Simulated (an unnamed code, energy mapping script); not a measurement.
## Spin model of EuS from collinear orders

Aim: the exchange couplings of EuS from the energies of a few collinear orders, and the ordering temperature that they give.

Main program and level: unnamed code; LDA with U = 4.8 eV on Eu f, atomic projectors, high accuracy preset, atomic projectors, cutoff 350 eV; plane waves, collinear spin, no spin–orbit coupling.

The database entry behind the starting cell differs from later determinations by our own check (0.1 to 0.3 % short, probably kX units), so it need not match the best structure at ambient conditions.

## Step 1: The starting structure

The structure is cubic, space group Fm-3m (No. 225). The conventional cell has a = 5.957 Å, b = 5.957 Å, c = 5.957 Å, α = 90.00°, β = 90.00°, γ = 90.00°. Nearest to Eu lie 6 S at 2.98 Å. S has 6 Eu at 2.98 Å nearest. Farther neighbours and most contacts between anions are not listed.

A Hubbard U penalises fractional filling of the shell. It raises the cost of virtual hops to the neighbours, so couplings that rest on such hops usually weaken. Settings are also changed on purpose: high accuracy preset, atomic projectors, cutoff 350 eV.

## Step 2: Seed run in the crystal's own cell

A corrected shell can settle in several orbital fillings. One parallel run, with an occupation width a fifth wider than the orders use, therefore is to supply the occupation matrices. All orders start from them.

input.yaml reads:

```yaml
crystal:
  lattice:
    - [0.0, 2.9785, 2.9785]
    - [2.9785, 0.0, 2.9785]
    - [2.9785, 2.9785, 0.0]
  atoms:
    - { symbol: Eu, position: [0.0, 0.0, 0.0], spin: 7.0 }
    - { symbol: S, position: [0.5, 0.5, 0.5] }
magnetization:
  spin_polarized: true
kpoints:
  mp_grid: { grid: [8, 8, 8] }
hamiltonian:
  xc: lda
  hubbard: { sites: [{ species: Eu, l: f, u_eff: 4.8 }], projectors: atomic }
scf:
  occupations: { method: fermi_dirac, width: 0.06 }
output:
  eigenvalues: true
basis:
  ecutwfc: 350.0
accuracy: high
```

Command:

```
dft run input.yaml --threads 4 --pin off --max-ram 8192MiB --backend cpu --events-out ev --progress --plain --runs-dir out
```

Numbers of over 12 decimals in the logs are rounded to 6 here.

Log:

```text
Warning: basis.ecutwfc = 350 eV is below the records' recommended 420 eV, and the density's cutoff is lower with it unless basis.ecutrho_ratio is high enough to keep the records' density cutoff: compare with a run at a higher cutoff
Engine: dft, aarch64-unknown-linux-gnu
Pseudopotentials: kind: paw
Pseudopotential: Eu, paw, valence charge 17, recommended cutoff 420 eV (normal), Eu.paw
Pseudopotential: S, paw, valence charge 6, recommended cutoff 420 eV (normal), S.paw
Functional definition: SPW92
  exchange = slater_x
  correlation = pw_c
Crystal: 2 atoms, lattice volume = 52.847 Å³
Basis set: ecut = 350 eV, 749 PW (Γ)
Bands: 22, of which v1, the nominal top of the filled ones, is band 12 counted from 1 (11 counted from 0)
Symmetry: 48 space group operations
Space group: Fm-3m (ITA 225), of the structure as read, at distance tolerance 3.8e-5 Å
Magnetic group: BNS 225.116 (UNI 1618), of the structure as read, at distance tolerance 3.8e-5 Å
k-points: 29 of 512
Non-local potential: Eu, projectors of the file, l = 0: 3, l = 1: 2, l = 2: 2, l = 3: 3
Non-local potential: S, projectors of the file, l = 0: 2, l = 1: 2, l = 2: 2
PAW form: soft (Blöchl's): semilocal exchange-correlation on the pseudo side does not see the compensation charge
PAW frozen core: Eu, regenerated for the run's functional, and the local potential with it (the file was generated under x = pbe(κ = 0.804, μ = 0.219515), c = pbe(β = 0.066725))
PAW frozen core: S, regenerated for the run's functional, and the local potential with it (the file was generated under x = pbe(κ = 0.804, μ = 0.219515), c = pbe(β = 0.066725))
PAW one-centre angular grid: Eu, 590 points (default); XC on 64 Gauss nodes
PAW one-centre angular grid: S, 110 points (default); XC on 64 Gauss nodes
Initial density: superposition of atomic densities (chi_scale 0.1, normalization cell)
Initial wavefunctions: pseudopotential atomic-orbital guess
Functional: x = slater, c = lda
SCF iter   1: F=—  HF=-9437.994665 eV  |F-HF|=—  |Δ(HF+E_count)|=         —  Δρ=5.16e-2 (↑5.16e-2 ↓3.41e-2)  dr2=1.79e0  dr2_m=4.83e-1  M=6.965 μB ∫|m|=7.043 μB  β_m=0.30  ethr=3.10e-3  ⟨swp⟩=5.8  Hψ=6406  notcnv=0  defer=8
preconditioner: auto → Kerker (q_TF=auto, 2.375 Å⁻¹)  [metal: Δε(μ)=0.128 eV  Ē_g=14.092 eV  σ=0.060 eV  W_gap=0.46  n_scr=14 (ndim 8)  ℏωp=23.4 eV  f_vac=0.000  D(μ)=0.34/eV (n_scr^D=0)]
spin=Collinear: Kerker preconditioning applied to the charge; magnetization (m = ρ↑ − ρ↓) channel mixes plain (no charge-response kernel on spin).
SCF iter   2: F=—  HF=-9438.322890 eV  |F-HF|=—  |Δ(HF+E_count)|=   3.28e-1  Δρ=3.28e-2 (↑3.28e-2 ↓2.34e-2)  dr2=7.92e-1  dr2_m=2.15e-1  M=6.983 μB ∫|m|=7.074 μB  β_m=0.50  ethr=3.10e-3  ⟨swp⟩=3.0  Hψ=2760  notcnv=0
[...]
SCF iter   2: F=—  HF=-9439.247259 eV  |F-HF|=—  |Δ(HF+E_count)|=   2.99e-5  Δρ=4.57e-4 (↑4.57e-4 ↓6.35e-5)  dr2=1.20e-4  dr2_m=2.03e-5  M=7.000 μB ∫|m|=7.125 μB  β_m=0.30  ethr=7.55e-8  ⟨swp⟩=2.1  Hψ=2324  notcnv=0
SCF iter   3: F=—  HF=-9439.247217 eV  |F-HF|=—  |Δ(HF+E_count)|=   4.22e-5  Δρ=4.51e-5 (↑4.51e-5 ↓1.38e-5)  dr2=2.44e-6  dr2_m=1.54e-7  M=7.000 μB ∫|m|=7.125 μB  β_m=0.29  ethr=7.55e-8  ⟨swp⟩=2.2  Hψ=2081  notcnv=0
iter 4 met the thresholds in force, and the SCF goes on: an eigenvalue changes by 0.68 meV, over its tolerance of 0.50 meV (output.eigenvalues, Limitations)
SCF iter   4: F=-9439.247216 eV  HF=-9439.247216 eV  |F-HF|=4.22e-8  |Δ(HF+E_count)|=   7.51e-7  Δρ=1.04e-5 (↑1.04e-5 ↓2.09e-6)  dr2=8.71e-8  dr2_m=1.42e-8  M=7.000 μB ∫|m|=7.125 μB  β_m=0.34  ethr=4.35e-10  ⟨swp⟩=3.3  Hψ=5143  notcnv=0
SCF iter   5: F=-9439.247216 eV  HF=-9439.247216 eV  |F-HF|=6.95e-9  |Δ(HF+E_count)|=   1.02e-8  Δρ=3.46e-6 (↑3.46e-6 ↓2.87e-6)  dr2=2.64e-9  dr2_m=4.32e-9  M=7.000 μB ∫|m|=7.125 μB  ethr=3.79e-10  ⟨swp⟩=1.1  Hψ=3150  notcnv=0
SCF 1 converged in 5 iterations: F = -9439.247216 eV  dr2 = 2.64e-9
[...]
SCF converged after 11 iterations (6 of them in the search for the orbital order of the open f shells)
an eigenvalue changed by more than its tolerance at an iteration that met the thresholds in force, so the SCF went on 1 time: the last check found none over its tolerance
Magnetization: 7.0000 μB (15.0000 up, 8.0000 down)
Absolute magnetization: 7.1245 μB (∫|ρ↑−ρ↓|, with the PAW one-centre terms)
Spin contamination: 0.0089 ħ² per cell (⟨S²⟩ above its minimum at these occupations)
Per-site moments (μB) at R_I (Å): [(6.853247, 1.22863125), (-0.057740, 1.22863125)]
Free energy (F): -9439.247216 eV
Harris-Foulkes:  -9439.247216 eV  (|F-HF|=6.95e-9)
Internal energy: -9439.246624 eV  (E = F + TS)
E sigma→0 (E₀):  -9439.246920 eV
Entropy (-TS):   -0.000592 eV (-0.296 meV/atom)
Fermi energy:    9.177644 eV
--- Per-component energies (eV) ---
  E_band       = -20.768215
  E_kinetic    = 457.737675
  E_local      = -2172.655838  (includes V_loc(G=0)·N_el)
  E_nonlocal   = 515.834258
  E_hartree    = 860.998395
  E_xc         = -271.705299
  E_vxc        = -289.956627  (∫ρ·V_xc dr)
  E_hubbard    = 0.219615  (on-site DFT+U / exact-exchange correction)
  E_vhub       = -16.230516  (the Hubbard potential's part of the band-sum identity)
  E_paw        = -6761.318837  (= ΣΔE_a)
  E_vpaw       = -237.491589  (= ΣTr[D̂ρ^β])
  E_aug_tail   = 0.000003  (compensation charges beyond the density's cutoff)
  E_ewald      = -2069.644683
  E_core_change = 1.288086  (= ΣΔE_core)
  E_smearing   = -0.000592  (= −TS)
  E_closure    = 0.000000  (closes the sum)
  Σ components = -9439.247216   (vs F -9439.247216, Δ=0.00e0)
--- Band table (eV; the first three rows and the last of 58) ---
  k-point 0 ↑: bands = [... 8 lower, 8.1073, 8.3051, 8.3051, 8.3051, 9.0890, 9.0890, 9.0890, 10.8213, ... 6 higher]
  k-point 1 ↑: bands = [... 8 lower, 8.1053, 8.2719, 8.2719, 8.2990, 8.7482, 8.8419, 8.8419, 11.1646, ... 6 higher]
  k-point 2 ↑: bands = [... 8 lower, 8.1237, 8.2145, 8.2145, 8.2999, 8.4442, 8.5025, 8.5025, 11.5129, ... 6 higher]
  k-point 28 ↓: bands = [... 8 lower, 12.2988, 12.2988, 14.2881, 14.9150, 16.0648, 17.1412, 17.1412, 17.4274, ... 6 higher]
Occupation matrices written to <dir>
```

The job ended after 2.3 s (4 threads of Arm Neoverse V2, shared host; peak memory 0.38 GiB; 7.3 s of CPU time).

The column dr2 measures how far the density is from self-consistency, as an energy; F and HF (Harris–Foulkes) agree once it is small.

The run finished with changed settings (acc = "high", proj = "atomic" and ecut = 350); it serves as a test.

## Step 3: Run 1 (parallel; cell A, 4 atoms)

Each cell gets its own parallel run on the same mesh, so that most of the mesh error cancels in the differences.

input.yaml reads:

```yaml
crystal:
  lattice:
    - [0.0, -2.9785, -2.9785]
    - [0.0, 2.9785, -2.9785]
    - [5.957, 0.0, 0.0]
  atoms:
    - { symbol: Eu, position: [0.5, 0.5, 0.5], spin: 7.0 }
    - { symbol: Eu, position: [0.0, 0.0, 0.0], spin: 7.0 }
    - { symbol: S, position: [0.5, 0.5, 0.0] }
    - { symbol: S, position: [0.0, 0.0, 0.5] }
magnetization:
  spin_polarized: true
kpoints:
  mp_grid: { grid: [6, 6, 5] }
hamiltonian:
  xc: lda
  hubbard:
    sites:
      - { species: Eu, l: f, u_eff: 4.8 }
      - { site: 0, l: f, u_eff: 4.8, starting_ns: [{ spin: up, occupation_matrix: eu1_major }, { spin: down, occupation_matrix: eu1_minor }] }
      - { site: 1, l: f, u_eff: 4.8, starting_ns: [{ spin: up, occupation_matrix: eu1_major }, { spin: down, occupation_matrix: eu1_minor }] }
    projectors: atomic
    occupation_matrices:
      eu1_major:
        matrix:
          - [0.987, 0.0, 0.0, 0.0, 0.0, 0.0, 0.0]
          - [0.0, 0.99, 0.0, 0.0, 0.0, 0.002, 0.0]
          - [0.0, 0.0, 0.99, 0.0, 0.0, 0.0, -0.002]
          - [0.0, 0.0, 0.0, 0.991, 0.0, 0.0, 0.0]
          - [0.0, 0.0, 0.0, 0.0, 0.991, 0.0, 0.0]
          - [0.0, 0.002, 0.0, 0.0, 0.0, 0.989, 0.0]
          - [0.0, 0.0, -0.002, 0.0, 0.0, 0.0, 0.989]
      eu1_minor:
        matrix:
          - [0.005, 0.0, 0.0, 0.0, 0.0, 0.0, 0.0]
          - [0.0, 0.003, 0.0, 0.0, 0.0, -0.001, 0.0]
          - [0.0, 0.0, 0.003, 0.0, 0.0, 0.0, 0.001]
          - [0.0, 0.0, 0.0, 0.002, 0.0, 0.0, 0.0]
          - [0.0, 0.0, 0.0, 0.0, 0.001, 0.0, 0.0]
          - [0.0, -0.001, 0.0, 0.0, 0.0, 0.004, 0.0]
          - [0.0, 0.0, 0.001, 0.0, 0.0, 0.0, 0.004]
scf:
  occupations: { method: fermi_dirac, width: 0.05 }
output:
  eigenvalues: true
basis:
  ecutwfc: 350.0
accuracy: high
```

Log:

```text
[...]
Warning: crystal.symmetry: narrowed to the stabiliser of the occupation matrices — unitary ops 32 → 16; lowered by the specified shells (site 0, l: f), (site 1, l: f); largest admitted image defect 4.4e-16, smallest excluded 5.6e-4 — at a rounding scale rather than a splitting's, so precision (not physics) most likely lowered the group: (i) a fixed point transcribed at too few decimals — re-emit the block at full precision (to 7 decimals or more, rounded to nearest) from a symmetrised source (a converged report's `n_mat` / `n_mat_spinor`) (of a frozen-density pass: in the run whose state it reads); [rest of the remark cut]
[...]
Crystal: 4 atoms, lattice volume = 105.695 Å³
Basis set: ecut = 350 eV, 1539 PW (Γ)
Bands: 36, of which v1, the nominal top of the filled ones, is band 23 counted from 1 (22 counted from 0)
Symmetry: 16 space group operations
k-points: 39 of 180
[...]
Starting moments: Σ|m| = 14 μB on 2 of 4 sites
[...]
SCF iter   1: F=—  HF=-18875.701874 eV  |F-HF|=—  |Δ(HF+E_count)|=         —  Δρ=2.87e-1 (↑2.87e-1 ↓2.13e-1)  dr2=6.13e0  dr2_m=6.00e1  M=14.000 μB ∫|m|=14.465 μB  β_m=1.00  ethr=3.10e-3  ⟨swp⟩=6.1  Hψ=10960  notcnv=0
[...]
spin=Collinear: Resta preconditioning applied to the charge; magnetization (m = ρ↑ − ρ↓) channel mixes plain (no charge-response kernel on spin).
SCF iter   2: F=—  HF=-18861.090781 eV  |F-HF|=—  |Δ(HF+E_count)|=    1.46e1  Δρ=4.82e-2 (↑4.82e-2 ↓2.04e-2)  dr2=1.49e0  dr2_m=9.85e-1  M=14.000 μB ∫|m|=14.339 μB  β_m=1.00  ethr=3.10e-3  ⟨swp⟩=3.7  Hψ=7843  notcnv=0  defer=212
[...]
SCF iter   5: F=—  HF=-18876.376608 eV  |F-HF|=—  |Δ(HF+E_count)|=    3.75e0  Δρ=5.54e-3 (↑1.31e-3 ↓5.54e-3)  dr2=1.75e-2  dr2_m=1.06e-2  M=14.000 μB ∫|m|=14.264 μB  β_m=0.30  ethr=6.69e-5  ⟨swp⟩=3.0  Hψ=6078  notcnv=0  defer=221
[...]
spin-set hold released at iteration 5 (site moments contracting): the magnetisation degrees of freedom join the quasi-Newton model from the next iteration; the mixer history was flushed
SCF iter   6: F=—  HF=-18877.499004 eV  |F-HF|=—  |Δ(HF+E_count)|=    1.12e0  Δρ=5.12e-3 (↑3.60e-3 ↓5.12e-3)  dr2=1.89e-3  dr2_m=1.82e-2  M=14.000 μB ∫|m|=14.255 μB  β_m=0.60  ethr=3.81e-5  ⟨swp⟩=4.2  Hψ=6358  notcnv=0  defer=222
[...]
SCF iter  11: F=-18878.494332 eV  HF=-18878.494332 eV  |F-HF|=1.05e-8  |Δ(HF+E_count)|=   4.83e-7  Δρ=6.89e-6 (↑6.89e-6 ↓1.95e-6)  dr2=2.24e-8  dr2_m=1.69e-8  M=14.000 μB ∫|m|=14.248 μB  ethr=2.17e-10  ⟨swp⟩=12.6  Hψ=13831  notcnv=0
SCF 1 converged in 11 iterations: F = -18878.494332 eV  dr2 = 2.24e-8
[...]
SCF converged after 11 iterations
Magnetization: 14.0000 μB (30.0000 up, 16.0000 down)
Absolute magnetization: 14.2481 μB (∫|ρ↑−ρ↓|, with the PAW one-centre terms)
[...]
Per-site moments (μB) at R_I (Å): [(6.853363, 1.22863125), (6.853363, 1.22863125), (-0.057544, 1.22863125), (-0.057544, 1.22863125)]
Free energy (F): -18878.494332 eV
[...]
Internal energy: -18878.493337 eV  (E = F + TS)
E sigma→0 (E₀):  -18878.493835 eV
Entropy (-TS):   -0.000995 eV (-0.249 meV/atom)
Fermi energy:    9.169948 eV
[...]
--- Specified on-site occupations, and those of the state reported ---
  electrons in the specified blocks: 13.8980 specified, 13.8926 found
  site 0 (l=f) ↓: largest change of an orbital's occupation 0.0009; electrons 0.0220 specified, 0.0191 found; spectral distance 0.0014
[...]
site 1 (l=f) ↑: largest change of an orbital's occupation 0.0005; electrons 6.9270 specified, 6.9272 found; spectral distance 0.0004
[...]
--- Band table (eV; the first three rows and the last of 78) ---
  k-point 0 ↑: bands = [... 19 lower, 8.2372, 8.2372, 8.2657, 8.3062, 8.3062, 8.3071, 8.7347, 8.7347, ... 9 higher]
  k-point 1 ↑: bands = [... 19 lower, 8.2307, 8.2318, 8.2318, 8.2820, 8.2820, 8.2865, 8.7100, 8.7309, ... 9 higher]
  k-point 2 ↑: bands = [... 19 lower, 8.2243, 8.2243, 8.2417, 8.2417, 8.2549, 8.2820, 8.4191, 8.7398, ... 9 higher]
  k-point 38 ↓: bands = [... 19 lower, 13.1433, 14.2295, 14.2295, 14.9917, 14.9917, 16.0615, 16.0615, 16.9653, ... 9 higher]
Occupation matrices written to <dir>
```

Wall time 4.7 s (4 threads); peak memory 0.52 GiB; 16 s of CPU time.

The run ends ferromagnetic.

## Step 4: Compensated +− start in cell A (4 atoms)

This order reverses 8 of the 12 neighbours at 4.21 Å, 0 of the 6 neighbours at 5.96 Å and 16 of the 24 neighbours at 7.30 Å, counted for an average magnetic atom.

Edit input.yaml of step 3 so:

```diff
@@ -7,3 +7,3 @@
     - { symbol: Eu, position: [0.5, 0.5, 0.5], spin: 7.0 }
-    - { symbol: Eu, position: [0.0, 0.0, 0.0], spin: 7.0 }
+    - { symbol: Eu, position: [0.0, 0.0, 0.0], spin: -7.0 }
     - { symbol: S, position: [0.5, 0.5, 0.0] }
@@ -20,3 +20,3 @@
       - { site: 0, l: f, u_eff: 4.8, starting_ns: [{ spin: up, occupation_matrix: eu1_major }, { spin: down, occupation_matrix: eu1_minor }] }
-      - { site: 1, l: f, u_eff: 4.8, starting_ns: [{ spin: up, occupation_matrix: eu1_major }, { spin: down, occupation_matrix: eu1_minor }] }
+      - { site: 1, l: f, u_eff: 4.8, starting_ns: [{ spin: up, occupation_matrix: eu1_minor }, { spin: down, occupation_matrix: eu1_major }] }
     projectors: atomic
```

Log:

```text
[...]
Crystal: 4 atoms, lattice volume = 105.695 Å³
Basis set: ecut = 350 eV, 1539 PW (Γ)
Bands: 36, of which v1, the nominal top of the filled ones, is band 23 counted from 1 (22 counted from 0)
Symmetry: 8 space group operations
k-points: 39 of 180
[...]
Starting moments: Σ|m| = 14 μB on 2 of 4 sites
[...]
the translation (0.5, 0.5, 0.5) carries every atom to within crystal.symmetry.tolerance of an atom of its element with the starting moment reversed, but both spin channels are solved: the dense FFT box has an odd point count along it
SCF iter   1: F=—  HF=-18875.913212 eV  |F-HF|=—  |Δ(HF+E_count)|=         —  Δρ=2.53e-1 (↑2.53e-1 ↓2.53e-1)  dr2=6.19e0  dr2_m=6.02e1  M=-0.000 μB ∫|m|=14.299 μB  β_m=1.00  ethr=3.10e-3  ⟨swp⟩=6.0  Hψ=11293  notcnv=0  defer=42
[...]
SCF iter  13: F=-18878.474654 eV  HF=-18878.474654 eV  |F-HF|=1.52e-9  |Δ(HF+E_count)|=   8.34e-9  Δρ=7.96e-7 (↑7.96e-7 ↓7.21e-7)  dr2=2.16e-9  dr2_m=1.30e-10  M=-0.000 μB ∫|m|=14.053 μB  ethr=5.61e-11  ⟨swp⟩=2.6  Hψ=8171  notcnv=0
SCF 1 converged in 13 iterations: F = -18878.474654 eV  dr2 = 2.16e-9
[...]
SCF converged after 13 iterations
[...]
Magnetization: -0.0000 μB (23.0000 up, 23.0000 down)
Absolute magnetization: 14.0531 μB (∫|ρ↑−ρ↓|, with the PAW one-centre terms)
[...]
Per-site moments (μB) at R_I (Å): [(6.844932, 1.22863125), (-6.844932, 1.22863125), (0.020245, 1.22863125), (-0.020245, 1.22863125)]
Free energy (F): -18878.474654 eV
[...]
Internal energy: -18878.474548 eV  (E = F + TS)
E sigma→0 (E₀):  -18878.474601 eV
Entropy (-TS):   -0.000106 eV (-0.026 meV/atom)
Fermi energy:    9.186568 eV
[...]
--- Specified on-site occupations, and those of the state reported ---
  electrons in the specified blocks: 13.8980 specified, 13.9021 found
[...]
--- Band table (eV; the first three rows and the last of 78) ---
  k-point 0 ↑: bands = [... 19 lower, 8.4134, 8.7711, 8.8945, 8.8945, 9.4498, 10.9929, 11.4420, 11.4420, ... 9 higher]
  k-point 1 ↑: bands = [... 19 lower, 8.3592, 8.5290, 8.8493, 8.8493, 9.5840, 11.2352, 11.4206, 11.8709, ... 9 higher]
  k-point 2 ↑: bands = [... 19 lower, 8.2767, 8.3878, 8.8021, 8.8021, 9.9205, 10.7094, 11.9327, 12.5578, ... 9 higher]
  k-point 38 ↓: bands = [... 19 lower, 8.2794, 8.3035, 8.3269, 8.4386, 11.3200, 11.3200, 13.0255, 13.0255, ... 9 higher]
Occupation matrices written to <dir>
```

Wall time 5 s (4 threads); peak memory 0.54 GiB.

The run ends antiferromagnetic, 9.62 meV a magnetic atom above the parallel order of its cell.

## Step 5: Run 3 (parallel; cell B, 4 atoms)

The parallel order again, as the reference for this cell.

This run holds the same structure in another cell (c 5.957 → 7.296 Å, α 90.0 → 73.2°, β 90.0 → 73.2°, γ 90.0 → 60.0°).

Edit input.yaml of step 4 so:

```diff
@@ -3,9 +3,9 @@
     - [0.0, -2.9785, -2.9785]
-    - [0.0, 2.9785, -2.9785]
-    - [5.957, 0.0, 0.0]
+    - [-2.9785, 0.0, -2.9785]
+    - [2.9785, 2.9785, -5.957]
   atoms:
     - { symbol: Eu, position: [0.5, 0.5, 0.5], spin: 7.0 }
-    - { symbol: Eu, position: [0.0, 0.0, 0.0], spin: -7.0 }
-    - { symbol: S, position: [0.5, 0.5, 0.0] }
-    - { symbol: S, position: [0.0, 0.0, 0.5] }
+    - { symbol: Eu, position: [0.0, 0.0, 0.0], spin: 7.0 }
+    - { symbol: S, position: [0.75, 0.75, 0.75] }
+    - { symbol: S, position: [0.25, 0.25, 0.25] }
 magnetization:
@@ -13,3 +13,3 @@
 kpoints:
-  mp_grid: { grid: [6, 6, 5] }
+  mp_grid: { grid: [7, 7, 7] }
 hamiltonian:
@@ -20,3 +20,3 @@
       - { site: 0, l: f, u_eff: 4.8, starting_ns: [{ spin: up, occupation_matrix: eu1_major }, { spin: down, occupation_matrix: eu1_minor }] }
-      - { site: 1, l: f, u_eff: 4.8, starting_ns: [{ spin: up, occupation_matrix: eu1_minor }, { spin: down, occupation_matrix: eu1_major }] }
+      - { site: 1, l: f, u_eff: 4.8, starting_ns: [{ spin: up, occupation_matrix: eu1_major }, { spin: down, occupation_matrix: eu1_minor }] }
     projectors: atomic
```

Log:

```text
[...]
Crystal: 4 atoms, lattice volume = 105.695 Å³
Basis set: ecut = 350 eV, 1527 PW (Γ)
Bands: 36, of which v1, the nominal top of the filled ones, is band 23 counted from 1 (22 counted from 0)
Symmetry: 8 space group operations
k-points: 100 of 343
[...]
Starting moments: Σ|m| = 14 μB on 2 of 4 sites
[...]
k-point 0 ↑: bands = [... 19 lower, 8.1535, 8.2640, 8.2640, 8.3019, 8.3057, 8.3077, 8.3080, 8.3080, ... 9 higher]
  k-point 1 ↑: bands = [... 19 lower, 8.1610, 8.2810, 8.2810, 8.2932, 8.2932, 8.3048, 8.3055, 8.3066, ... 9 higher]
  k-point 2 ↑: bands = [... 19 lower, 8.1798, 8.2671, 8.2671, 8.3016, 8.3059, 8.3345, 8.3346, 8.3346, ... 9 higher]
  k-point 99 ↓: bands = [... 19 lower, 13.6712, 14.2321, 14.5250, 15.0085, 15.4829, 15.7223, 15.8420, 16.2327, ... 9 higher]
Occupation matrices written to <dir>
[key lines of the parts left out:]
SCF converged after 11 iterations
Magnetization: 14.0000 μB (30.0000 up, 16.0000 down)
Free energy (F): -18878.494038 eV
Fermi energy:    9.196723 eV
```

Wall time 12 s (4 threads); peak memory 0.76 GiB; 41 s of CPU time.

The run ends ferromagnetic. For each magnetic atom its energy differs from the parallel run of the first cell by 0.03 meV, an error that one common reference would have brought in.

[end of part 1 of 2]

[Logs and program files are shortened in this print: banners, set-up blocks, solver, clock and traceback lines can be left out without a mark of their own.]

[Logs are printed without paths, hosts, clocks, repeated set-up lines and the standing remarks that a program may print on its own settings, such as how far it seeks lower states.]

[Hosts, paths, dates, database ids (printed as entryN), source tags and the programs' standing remarks are cut or masked in the printed files.]

[Where a cell is said to come from a database of computed structures, the database is the Materials Project.]
